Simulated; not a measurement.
**NiH (Fm-3m): converging a phonon calculation**

Wanted: convergence of the phonons of NiH (Fm-3m) against cost.

Main program and level: unnamed code; DFT PBEsol, scalar-relativistic, plane waves, PAW; PAW set soft_1.

## (1) The structure

The structure is cubic, space group Fm-3m (No. 225). Conventional cell: a = 3.670 Å, b = 3.670 Å, c = 3.670 Å, α = 90.00°, β = 90.00°, γ = 90.00°. Nearest to Ni lie 6 H at 1.84 Å. H has 6 Ni at 1.84 Å nearest. Farther neighbours are not listed.

Structure file:

```cif
data_structure
_symmetry_space_group_name_H-M 'P 1'
_symmetry_Int_Tables_number 1
_cell_length_a 2.5952
_cell_length_b 2.5952
_cell_length_c 2.5952
_cell_angle_alpha 60.000
_cell_angle_beta 60.000
_cell_angle_gamma 60.000
_cell_volume 12.36
loop_
_atom_site_label
_atom_site_type_symbol
_atom_site_fract_x
_atom_site_fract_y
_atom_site_fract_z
_atom_site_occupancy
Ni1 Ni 0.00000 0.00000 0.00000 1
H2 H 0.50000 0.50000 0.50000 1
```

## (2) Tight relaxation

Phonons need a cell at rest on their own settings, so the relaxation is repeated with tight tolerances on forces and stress on the k mesh and occupations of the first response run.

input.yaml

```yaml
crystal:
  lattice:
    - [0.0, 1.8351164305, 1.8351164305]
    - [1.8351164305, 0.0, 1.8351164305]
    - [1.8351164305, 1.8351164305, 0.0]
  atoms:
    - { symbol: Ni, position: [0.0, 0.0, 0.0] }
    - { symbol: H, position: [0.5, 0.5, 0.5] }
kpoints:
  mp_grid: { grid: [20, 20, 20] }
hamiltonian:
  xc: pbesol
  pseudopotentials: { kind: paw, paw: { folder: soft_1 }, xc_functional: pbe }
scf:
  occupations: { method: methfessel_paxton, width: 0.2 }
output:
  forces: true
  stress: true
  eigenvalues: true
relax:
  adjacent_minimum: "off"
  f_tol: 0.001
  max_steps: 60
  cell: { stress_tol: 0.01 }
```

On the command line:

```
$ dft run input.yaml --threads 4 --pin off --max-ram 10240MiB --backend cpu --events-out ev --progress --plain --runs-dir out
```

Numbers of over 12 decimals in the logs are rounded to 6 here.

What it wrote:

```text
Engine: dft, x86_64-unknown-linux-gnu
Pseudopotentials: kind: paw
Pseudopotential: Ni, paw, valence charge 18, recommended cutoff 420 eV (normal), soft_1/Ni.paw
Pseudopotential: H, paw, valence charge 1, recommended cutoff 420 eV (normal), soft_1/H.paw
Functional definition: PBEsol
  exchange = pbesol_x
  correlation = pbesol_c
Crystal: 2 atoms, lattice volume = 12.360 Å³
[...]
--- Relaxed structure (3 steps of the walk, 3 accepted, 1 SCFs on fresh bases) ---
  F+E_penalty+E_count = -5820.86164245 eV   max|allowed force component| = 2.136e-31 eV/Å   (the final SCF, on the basis selected at the relaxed cell)
  cell:  # Å, volume = 12.3570 Å³
    - [0, 1.834966, 1.834966]
    - [1.834966, 0, 1.834966]
    - [1.834966, 1.834966, 0]
  atoms:
    - { symbol: Ni, position: [0, 0, 0] }
    - { symbol: H, position: [0.5, 0.5, 0.5] }
[key lines of the parts left out:]
SCF converged after 4 iterations
Free energy (F): -5820.861642 eV
Fermi energy:    17.208885 eV
P = ⅓ Tr σ = 0.0013 GPa (0.013 kbar)
```

Wall time 2 s (4 threads of AMD EPYC 9R14 (Zen 4), shared host); peak memory 0.49 GiB.

This run has no spin polarisation, although Ni can carry a moment.

Little changed from the start: no atom moved by 0.005 Å and no cell edge by 0.1 %.

This step gave:

- pressure: 0.001345 GPa
- volume per atom: 6.179 Å³
- gap on the k-mesh: 0 eV

The forces vanish by symmetry and the pressure is 0.001 GPa, within the tolerances set. The cell now holds 6.18 Å³/atom.

## (3) The dispersion

Stability and thermal properties need the whole zone. Linear response on a 4×4×4 q mesh gives force constants as far as a supercell of that size would.

input.yaml, the sections that differ from step 2:

```yaml
crystal:
  lattice:
    - [0.0, 1.8349658991, 1.8349658991]
    - [1.8349658991, 0.0, 1.8349658991]
    - [1.8349658991, 1.8349658991, 0.0]
  atoms:
    - { symbol: Ni, position: [0.0, 0.0, 0.0] }
    - { symbol: H, position: [0.5, 0.5, 0.5] }
output:
  eigenvalues: true
phonons:
  method: dfpt
  qmesh: [4, 4, 4]
  temperatures: { t_max: 1000, t_step: 50 }
  qpath:
    path:
      - [[0.0, 0.0, 0.0], [0.5, 0.0, 0.5], [0.625, 0.25, 0.625]]
      - [[0.375, 0.375, 0.75], [0.0, 0.0, 0.0], [0.5, 0.5, 0.5], [0.5, 0.25, 0.75], [0.5, 0.0, 0.5]]
    npoints: 10
# kpoints, hamiltonian, scf: as in step 2
# relax: removed
```

What it wrote:

```text
[...]
Crystal: 2 atoms, lattice volume = 12.357 Å³
Basis set: ecut = 420 eV, 259 PW (Γ), exchange–correlation on 36×36×36 points (8 copies of the dense FFT grid, shifted against one another)
Bands: 14, of which v1, the nominal top of the filled ones, is band 10 counted from 1 (9 counted from 0)
Symmetry: 48 space group operations
k-points: 256 of 8000
[...]
SCF iter   1: F=—  HF=-5820.895684 eV  |F-HF|=—  |Δ(HF+E_count)|=         —  Δρ=2.40e-2  dr2=4.26e-2  ethr=3.10e-3  ⟨swp⟩=3.4  Hψ=15705  notcnv=0
[...]
SCF iter   7: F=-5820.861642 eV  HF=-5820.861642 eV  |F-HF|=2.73e-12  |Δ(HF+E_count)|=  4.37e-11  S|Δr|=    0.00e0  Δρ=1.44e-7  dr2=9.09e-13  ethr=1.00e-12  ⟨swp⟩=5.7  Hψ=18004  notcnv=0
SCF 1 converged in 7 iterations: F = -5820.861642 eV  dr2 = 9.09e-13
[...]
phonons: the bands overlap, so this run is a metal and interpolates without the dipole-dipole term. If the crystal is really an insulator or semiconductor, its LO-TO splitting is missing
NSCF: frozen V_eff on 256 k-points
[...]
DFPT response loops at q = (0, 0, 0) (fractional): preconditioner auto → Kerker (q_TF=auto, 2.931 Å⁻¹) (partly filled bands, converged f_vac=0.000); β = 1.00, the filter's whole step (`scf.mixing.beta` (0.50) is not read by the response loops under this deck's `scf.mixing.preconditioner`; to damp them name `kerker` or `kerker_dos`, under which they read `scf.mixing.beta`, and type it under 1.00, their step now; both keys bind the ground state too); Broyden in place of MSR1
[...]
SCF converged after 7 iterations
[...]
Free energy (F): -5820.861642 eV
[...]
Internal energy: -5820.864864 eV  (E = F + TS)
E sigma→0 (E₀):  -5820.862448 eV
Entropy (-TS):   0.003222 eV (1.611 meV/atom)
Fermi energy:    17.208886 eV
[...]
--- Band table (eV; the first three rows and the last of 256) ---
  k-point 0: bands = [... 6 lower, 15.1016, 15.1016, 15.9746, 15.9746, 32.2990, 38.3470, 38.5015, 38.5015]
  k-point 1: bands = [... 6 lower, 15.1217, 15.1217, 15.9621, 15.9621, 31.8295, 37.7665, 38.4283, 38.4283]
  k-point 2: bands = [... 6 lower, 15.1737, 15.1737, 15.9337, 15.9337, 30.6435, 36.5287, 38.2462, 38.2462]
  k-point 255: bands = [... 6 lower, 14.2270, 15.7351, 16.9565, 20.5062, 22.6027, 22.6027, 25.1129, 40.1064]
--- Phonons (Γ-DFPT): 2 representative perturbations + reference (Σ response iterations 7) ---
  ASR residual: 9.957e-5 → 0.000e0 eV/Å²; symmetrization residual: 4.170e-8 eV/Å²
  ASR residual per site (eV/Å²): 9.96e-5 4.62e-6
  Γ frequencies (cm⁻¹): 0.00 0.00 0.00 593.74 593.74 593.74
--- Phonons (arbitrary-q DFPT): 8 irreducible q on the 4×4×4 mesh ---
  q = [0.0000, 0.0000, 0.0000] (star 1, of the zone-centre solve; hermiticity 6.49e-8, symmetrization 2.88e-11): -0.00 -0.00 -0.00 593.74 593.74 593.74
  q = [0.0000, 0.0000, 0.2500] (star 8, 2 solved perturbations on 4200 of 8000 k-point pairs; hermiticity 3.07e-8, symmetrization 1.98e-12): 106.61 106.61 206.34 657.90 657.90 795.39
[...]
q = [0.0000, 0.2500, 0.2500] (star 6, 4 solved perturbations in 6840 linear systems a pass and spin channel, the states on 2210 of 8000 k-point pairs; hermiticity 1.66e-8, symmetrization 2.98e-13): 132.53 132.53 205.79 617.25 617.25 800.08
[...]
sum rule: each row above includes the acoustic sum rule's correction from the zone centre's row sums; it moved no ω² by more than (1.12 cm⁻¹)²
  mesh force constants: q→R imaginary residual 9.72e-19; ASR residual 9.957e-5 → 0.000e0 eV/Å²; symmetrization residual 1.066e-14 eV/Å²
  interpolated dispersion: 62 rows × 6 modes
  density of states and harmonic sums: on the 32×32×32 q-mesh, interpolated from the force constants of a 4×4×4 supercell (no non-analytic term)
  largest difference from the sums on the solved wave vectors: F 1.07e-2 eV, S 1.47e-5 and C_V 4.03e-6 eV/K
  zero-point energy: 0.171916 eV/cell   skipped modes (ω ≤ 0): 3   left out of the sums: 1.53e-5 of the cell's modes: C_V's classical limit lies that fraction below 3 k_B per atom; for a crystal, a wire or a layer, F and S can be off by more, and a phonons.interpolated_qmesh denser along its periods is the remedy for the sampling
```

Wall time 2.9 min (4 threads); peak memory 4 GiB; 11 min of CPU time.

Reading the cycles: dr2 is the Hartree energy of the density residual (eV), the measure of convergence; HF is the Harris–Foulkes estimate of the energy, which meets the free energy F at convergence.

This step gave:

```yaml
sum_rule_residual_before_enforcement: 9.96e-5 eV/Å²
lowest_frequency_on_the_path: 0 cm⁻¹
point_group: m-3m
highest_frequency_on_the_path_or_at_a_solved_wavevector: 975.1 cm⁻¹
mean_frequency: 462.2 cm⁻¹
debye_temperature_second_moment: 1006 K
logarithmic_mean_frequency: 363.4 cm⁻¹
highest_optical_mode_at_the_zone_centre_no_lo_to_term: 593.7 cm⁻¹
lowest_optical_zone_centre_mode: 593.7 cm⁻¹
lowest_mode_on_the_q_mesh_acoustic_modes_at_gamma_apart: 106.6 cm⁻¹
zero_point_energy_per_atom: 85.96 meV
heat_capacity_at_300_k: 16.50 J/(mol atoms K)
vibrational_entropy_at_300_k: 16.49 J/(mol atoms K)
edges_of_the_widest_gap_between_branches_on_path_and_mesh: 291, 593.7 cm⁻¹
```

Frequencies (cm⁻¹) solved at each irreducible wavevector; negative means imaginary. Frequencies by wavevector, by row:

```csv
q in reciprocal lattice units,star,mode 1,mode 2,mode 3,mode 4,mode 5,mode 6
0 0 0,1,0,0,0,593.7,593.7,593.7
0 0 0.25,8,106.6,106.6,206.3,657.9,657.9,795.4
0 0 -0.5,4,148.4,148.4,291,729.3,729.3,975.1
0 0.25 0.25,6,132.5,132.5,205.8,617.2,617.2,800.1
0 0.25 -0.5,24,168.3,189.6,257.1,676.4,722,838.7
0 0.25 -0.25,12,144.4,177.3,251.6,679,709.3,884.6
0 -0.5 -0.5,3,189.2,189.2,252.5,645.9,645.9,786.7
0.25 -0.5 -0.25,6,211.9,222.1,222.1,736.2,736.2,783.9
```

Interpolated from a 4×4×4 q mesh. Phonon branches along the path, in cm⁻¹:

```csv
point,branch 1,branch 2,branch 3,branch 4,branch 5,branch 6
Γ,0,0,0,594,594,594
halfway,132,132,206,617,617,800
X,189,189,252,646,646,787
halfway,187,202,248,658,692,777
U,180,230,235,684,752,788
jump to K,180,230,235,684,752,788
halfway,119,140,225,643,688,838
Γ,0,0,0,594,594,594
halfway,107,107,206,658,658,795
L,148,148,291,729,729,975
halfway,166,187,267,708,723,886
W,212,222,222,736,736,784
halfway,198,201,245,679,716,771
X,189,189,252,646,646,787
```

The phonon branches as a text plot (rows in cm⁻¹):

```
    955 |                                      ******
    914 |                                     *      *
    874 |                   ****                      **
    833 |                  *    *            *          *
    792 |      *********  *      *          *            ***  ***
    752 |    **         ****               *             *****
    711 |   *          **  *****  **          ************ ****
    670 |  *          *****  *****  *     * **                **
    630 | *  **********         ******   ***                    *
    589 |****                       ******
    548 |
    508 |
    467 |
    427 |
    386 |
    345 |
    305 |                                       ****
    264 |         *******  *****              **    *****     ***
    223 |      ***      *****   *           **          ******
    183 |    **  *********** *** *         *        *****    ****
    142 |   *  **           ***** **      *   ********
    102 |  ****                 *****    * ***
     61 | **                      ****  ***
     20 |**                          ****
         Γ           X  U|K            Γ         L        W     X
```

Symmetry leaves 8 wavevectors to solve. The lowest mode among them, the acoustic zeros apart, lies at q = (0, 0, 0.25) and is real, 107 cm⁻¹.

## (4) Another q mesh, q mesh 2×2×2

The q mesh is changed to 2×2×2, to see how far the force constants must reach.

Edit input.yaml of step 3 so:

```diff
@@ -19,3 +19,3 @@
   method: dfpt
-  qmesh: [4, 4, 4]
+  qmesh: [2, 2, 2]
   temperatures: { t_max: 1000, t_step: 50 }
```

What it wrote:

```text
[...]
Crystal: 2 atoms, lattice volume = 12.357 Å³
Basis set: ecut = 420 eV, 259 PW (Γ), exchange–correlation on 36×36×36 points (8 copies of the dense FFT grid, shifted against one another)
Bands: 14, of which v1, the nominal top of the filled ones, is band 10 counted from 1 (9 counted from 0)
Symmetry: 48 space group operations
k-points: 256 of 8000
[...]
SCF iter   1: F=—  HF=-5820.895684 eV  |F-HF|=—  |Δ(HF+E_count)|=         —  Δρ=2.40e-2  dr2=4.26e-2  ethr=3.10e-3  ⟨swp⟩=3.4  Hψ=15705  notcnv=0
[...]
SCF iter   7: F=-5820.861642 eV  HF=-5820.861642 eV  |F-HF|=2.73e-12  |Δ(HF+E_count)|=  4.37e-11  S|Δr|=    0.00e0  Δρ=1.44e-7  dr2=9.09e-13  ethr=1.00e-12  ⟨swp⟩=5.7  Hψ=18004  notcnv=0
SCF 1 converged in 7 iterations: F = -5820.861642 eV  dr2 = 9.09e-13
[...]
SCF converged after 7 iterations
[...]
Free energy (F): -5820.861642 eV
[...]
Internal energy: -5820.864864 eV  (E = F + TS)
E sigma→0 (E₀):  -5820.862448 eV
Entropy (-TS):   0.003222 eV (1.611 meV/atom)
Fermi energy:    17.208886 eV
[...]
--- Band table (eV; the first three rows and the last of 256) ---
  k-point 0: bands = [... 6 lower, 15.1016, 15.1016, 15.9746, 15.9746, 32.2990, 38.3470, 38.5015, 38.5015]
  k-point 1: bands = [... 6 lower, 15.1217, 15.1217, 15.9621, 15.9621, 31.8295, 37.7665, 38.4283, 38.4283]
  k-point 2: bands = [... 6 lower, 15.1737, 15.1737, 15.9337, 15.9337, 30.6435, 36.5287, 38.2462, 38.2462]
  k-point 255: bands = [... 6 lower, 14.2270, 15.7351, 16.9565, 20.5062, 22.6027, 22.6027, 25.1129, 40.1064]
[...]
ASR residual: 9.957e-5 → 0.000e0 eV/Å²; symmetrization residual: 4.170e-8 eV/Å²
  ASR residual per site (eV/Å²): 9.96e-5 4.62e-6
  Γ frequencies (cm⁻¹): 0.00 0.00 0.00 593.74 593.74 593.74
--- Phonons (arbitrary-q DFPT): 3 irreducible q on the 2×2×2 mesh ---
[...]
interpolated dispersion: 62 rows × 6 modes
[...]
```

Elapsed: 25 s, on 4 threads; peak memory 1.4 GiB.

This step gave:

| Quantity | Value |
| --- | --- |
| mean frequency | 467.9 cm⁻¹ |
| lowest mode on the q mesh (acoustic modes at Γ apart) | 148.4 cm⁻¹ |

Frequencies (cm⁻¹) solved at each irreducible wavevector; negative means imaginary. Frequencies by wavevector, by row:

```csv
q in reciprocal lattice units,star,mode 1,mode 2,mode 3,mode 4,mode 5,mode 6
0 0 0,1,0,0,0,593.7,593.7,593.7
0 0 -0.5,4,148.4,148.4,291,729.3,729.3,975.1
0 -0.5 -0.5,3,189.2,189.2,252.5,645.9,645.9,786.7
```

Interpolated from a 2×2×2 q mesh, rough between the solved points. Phonon branches along the path, in cm⁻¹:

```csv
point,branch 1,branch 2,branch 3,branch 4,branch 5,branch 6
Γ,0,0,0,594,594,594
halfway,144,144,198,677,677,745
X,189,189,252,646,646,787
halfway,186,202,250,652,683,791
U,176,228,241,667,764,798
jump to K,176,228,241,667,764,798
halfway,118,161,223,658,729,820
Γ,0,0,0,594,594,594
halfway,111,111,210,664,664,806
L,148,148,291,729,729,975
halfway,164,193,268,700,750,890
W,197,229,229,700,769,769
halfway,193,203,247,674,696,791
X,189,189,252,646,646,787
```

The phonon branches as a text plot (rows in cm⁻¹):

```
    955 |                                      ******
    914 |                                     *      *
    874 |                    **              *        **
    833 |                   *  **                       *
    792 |        **************             *            * ******
    752 |      **        **    * *         *       *********
    711 |    **         *       ****          ****************
    670 |   ********  *********** ***     * **              ****
    630 |  **       ***          *****   ***                    *
    589 |**                         ******
    548 |
    508 |
    467 |
    427 |
    386 |
    345 |
    305 |                                       ****
    264 |         *******   ***               **    *****    ****
    223 |       **      *****  **           **         *******
    183 |    *** *********** *** *         *        *************
    142 |   *****           ********      *  *********
    102 |  **                   *****    * **
     61 | **                      ****  ***
     20 |**                          ****
         Γ           X  U|K            Γ         L        W     X
```

The mean frequency is 467.9 cm⁻¹, +5.7 cm⁻¹ against the base run.

The highest branch reaches 975 cm⁻¹ on this path, at L. No branch goes imaginary on this path.

## (5) Another q mesh, k-mesh 21×21×21, q mesh 3×3×3

The q mesh is changed to 3×3×3, to see how far the force constants must reach; the k mesh is 21×21×21, against 20×20×20 in the base run, so that the q mesh divides it.

Edit input.yaml of step 4 so:

```diff
@@ -9,3 +9,3 @@
 kpoints:
-  mp_grid: { grid: [20, 20, 20] }
+  mp_grid: { grid: [21, 21, 21] }
 hamiltonian:
@@ -19,3 +19,3 @@
   method: dfpt
-  qmesh: [2, 2, 2]
+  qmesh: [3, 3, 3]
   temperatures: { t_max: 1000, t_step: 50 }
```

What it wrote:

```text
[...]
Crystal: 2 atoms, lattice volume = 12.357 Å³
Basis set: ecut = 420 eV, 259 PW (Γ), exchange–correlation on 36×36×36 points (8 copies of the dense FFT grid, shifted against one another)
Bands: 14, of which v1, the nominal top of the filled ones, is band 10 counted from 1 (9 counted from 0)
Symmetry: 48 space group operations
k-points: 286 of 9261
[...]
k-point 285: bands = [... 6 lower, 14.2934, 15.7476, 16.9430, 20.3259, 22.4007, 22.9486, 25.2872, 39.9164]
[...]
ASR residual: 9.133e-5 → 0.000e0 eV/Å²; symmetrization residual: 1.130e-8 eV/Å²
  ASR residual per site (eV/Å²): 9.13e-5 4.21e-6
  Γ frequencies (cm⁻¹): 0.00 0.00 0.00 597.91 597.91 597.91
--- Phonons (arbitrary-q DFPT): 4 irreducible q on the 3×3×3 mesh ---
[...]
interpolated dispersion: 62 rows × 6 modes
[...]
[key lines of the parts left out:]
SCF converged after 7 iterations
Free energy (F): -5820.861279 eV
Fermi energy:    17.227465 eV
```

Run time: 87 s. Hardware: 4 threads; peak memory 2.6 GiB.

The mean frequency is 461.8 cm⁻¹, -0.4 cm⁻¹ against the base run, whose k mesh differs too.

## (6) Another q mesh, k-mesh 24×24×24, q mesh 6×6×6

The q mesh is changed to 6×6×6, to see how far the force constants must reach; the k mesh is 24×24×24, against 20×20×20 in the base run, so that the q mesh divides it.

Edit input.yaml of step 5 so:

```diff
@@ -9,3 +9,3 @@
 kpoints:
-  mp_grid: { grid: [21, 21, 21] }
+  mp_grid: { grid: [24, 24, 24] }
 hamiltonian:
@@ -19,3 +19,3 @@
   method: dfpt
-  qmesh: [3, 3, 3]
+  qmesh: [6, 6, 6]
   temperatures: { t_max: 1000, t_step: 50 }
```

What it wrote:

```text
[...]
Crystal: 2 atoms, lattice volume = 12.357 Å³
Basis set: ecut = 420 eV, 259 PW (Γ), exchange–correlation on 36×36×36 points (8 copies of the dense FFT grid, shifted against one another)
Bands: 14, of which v1, the nominal top of the filled ones, is band 10 counted from 1 (9 counted from 0)
Symmetry: 48 space group operations
k-points: 413 of 13824
[...]
k-point 412: bands = [... 6 lower, 14.2270, 15.7355, 16.9566, 20.5066, 22.6028, 22.6028, 25.1130, 40.1065]
[...]
ASR residual: 9.574e-5 → 0.000e0 eV/Å²; symmetrization residual: 3.330e-8 eV/Å²
  ASR residual per site (eV/Å²): 9.57e-5 4.31e-6
  Γ frequencies (cm⁻¹): 0.00 0.00 0.00 594.97 594.97 594.97
--- Phonons (arbitrary-q DFPT): 16 irreducible q on the 6×6×6 mesh ---
[...]
interpolated dispersion: 62 rows × 6 modes
[...]
[key lines of the parts left out:]
SCF converged after 7 iterations
Free energy (F): -5820.861331 eV
Fermi energy:    17.212964 eV
```

Run time: 17 min. Hardware: 4 threads; peak memory 6.1 GiB; 63 min of CPU time.

Frequencies (cm⁻¹) solved at each irreducible wavevector; negative means imaginary. Frequencies by wavevector, by row:

```csv
q in reciprocal lattice units,star,mode 1,mode 2,mode 3,mode 4,mode 5,mode 6
0 0 0,1,0,0,0,595,595,595
0 0 0.1667,8,75.6,75.6,151.1,625.4,625.4,695.8
0 0 0.3333,8,129.2,129.2,249.8,690.2,690.2,881
0 0 -0.5,4,148.2,148.2,290.9,728.8,728.8,972.9
0 0.1667 0.1667,6,93.7,93.7,159.1,606.7,606.7,735.4
0 0.1667 0.3333,24,135.1,137.2,227.1,644.2,667.5,825.4
0 0.1667 -0.5,24,156.8,169.9,273.3,698.3,725,900.3
0 0.1667 -0.3333,24,144.4,167.9,263.4,694.7,710.4,899.3
0 0.1667 -0.1667,12,108.3,126.5,210.4,629.9,677.8,805.9
0 0.3333 0.3333,6,162.4,162.4,235,629.9,629.9,808.9
0 0.3333 -0.5,24,178.9,198,248.2,660.3,710.9,796.2
0 0.3333 -0.3333,12,170.2,220,245.2,695.4,733.1,836.3
0 -0.5 -0.5,3,189,189,252.3,646.9,646.9,787.6
0.1667 0.3333 -0.5,24,162.9,179.7,248.2,673.1,703.1,838.5
0.1667 0.3333 -0.3333,24,181.6,204.6,251.9,716,722.1,838.6
0.1667 -0.5 -0.3333,12,204.2,206.9,238.6,703,754,764
```

The mean frequency is 461.9 cm⁻¹, -0.3 cm⁻¹ against the base run, whose k mesh differs too.

(Continued in part 2 of 3.)

[Logs are printed without paths, hosts, clocks, repeated set-up lines and the standing remarks that a program may print on its own settings, such as how far it seeks lower states.]

[Hosts, paths, dates, database ids (printed as entryN), source tags and the programs' standing remarks are cut or masked in the printed files.]
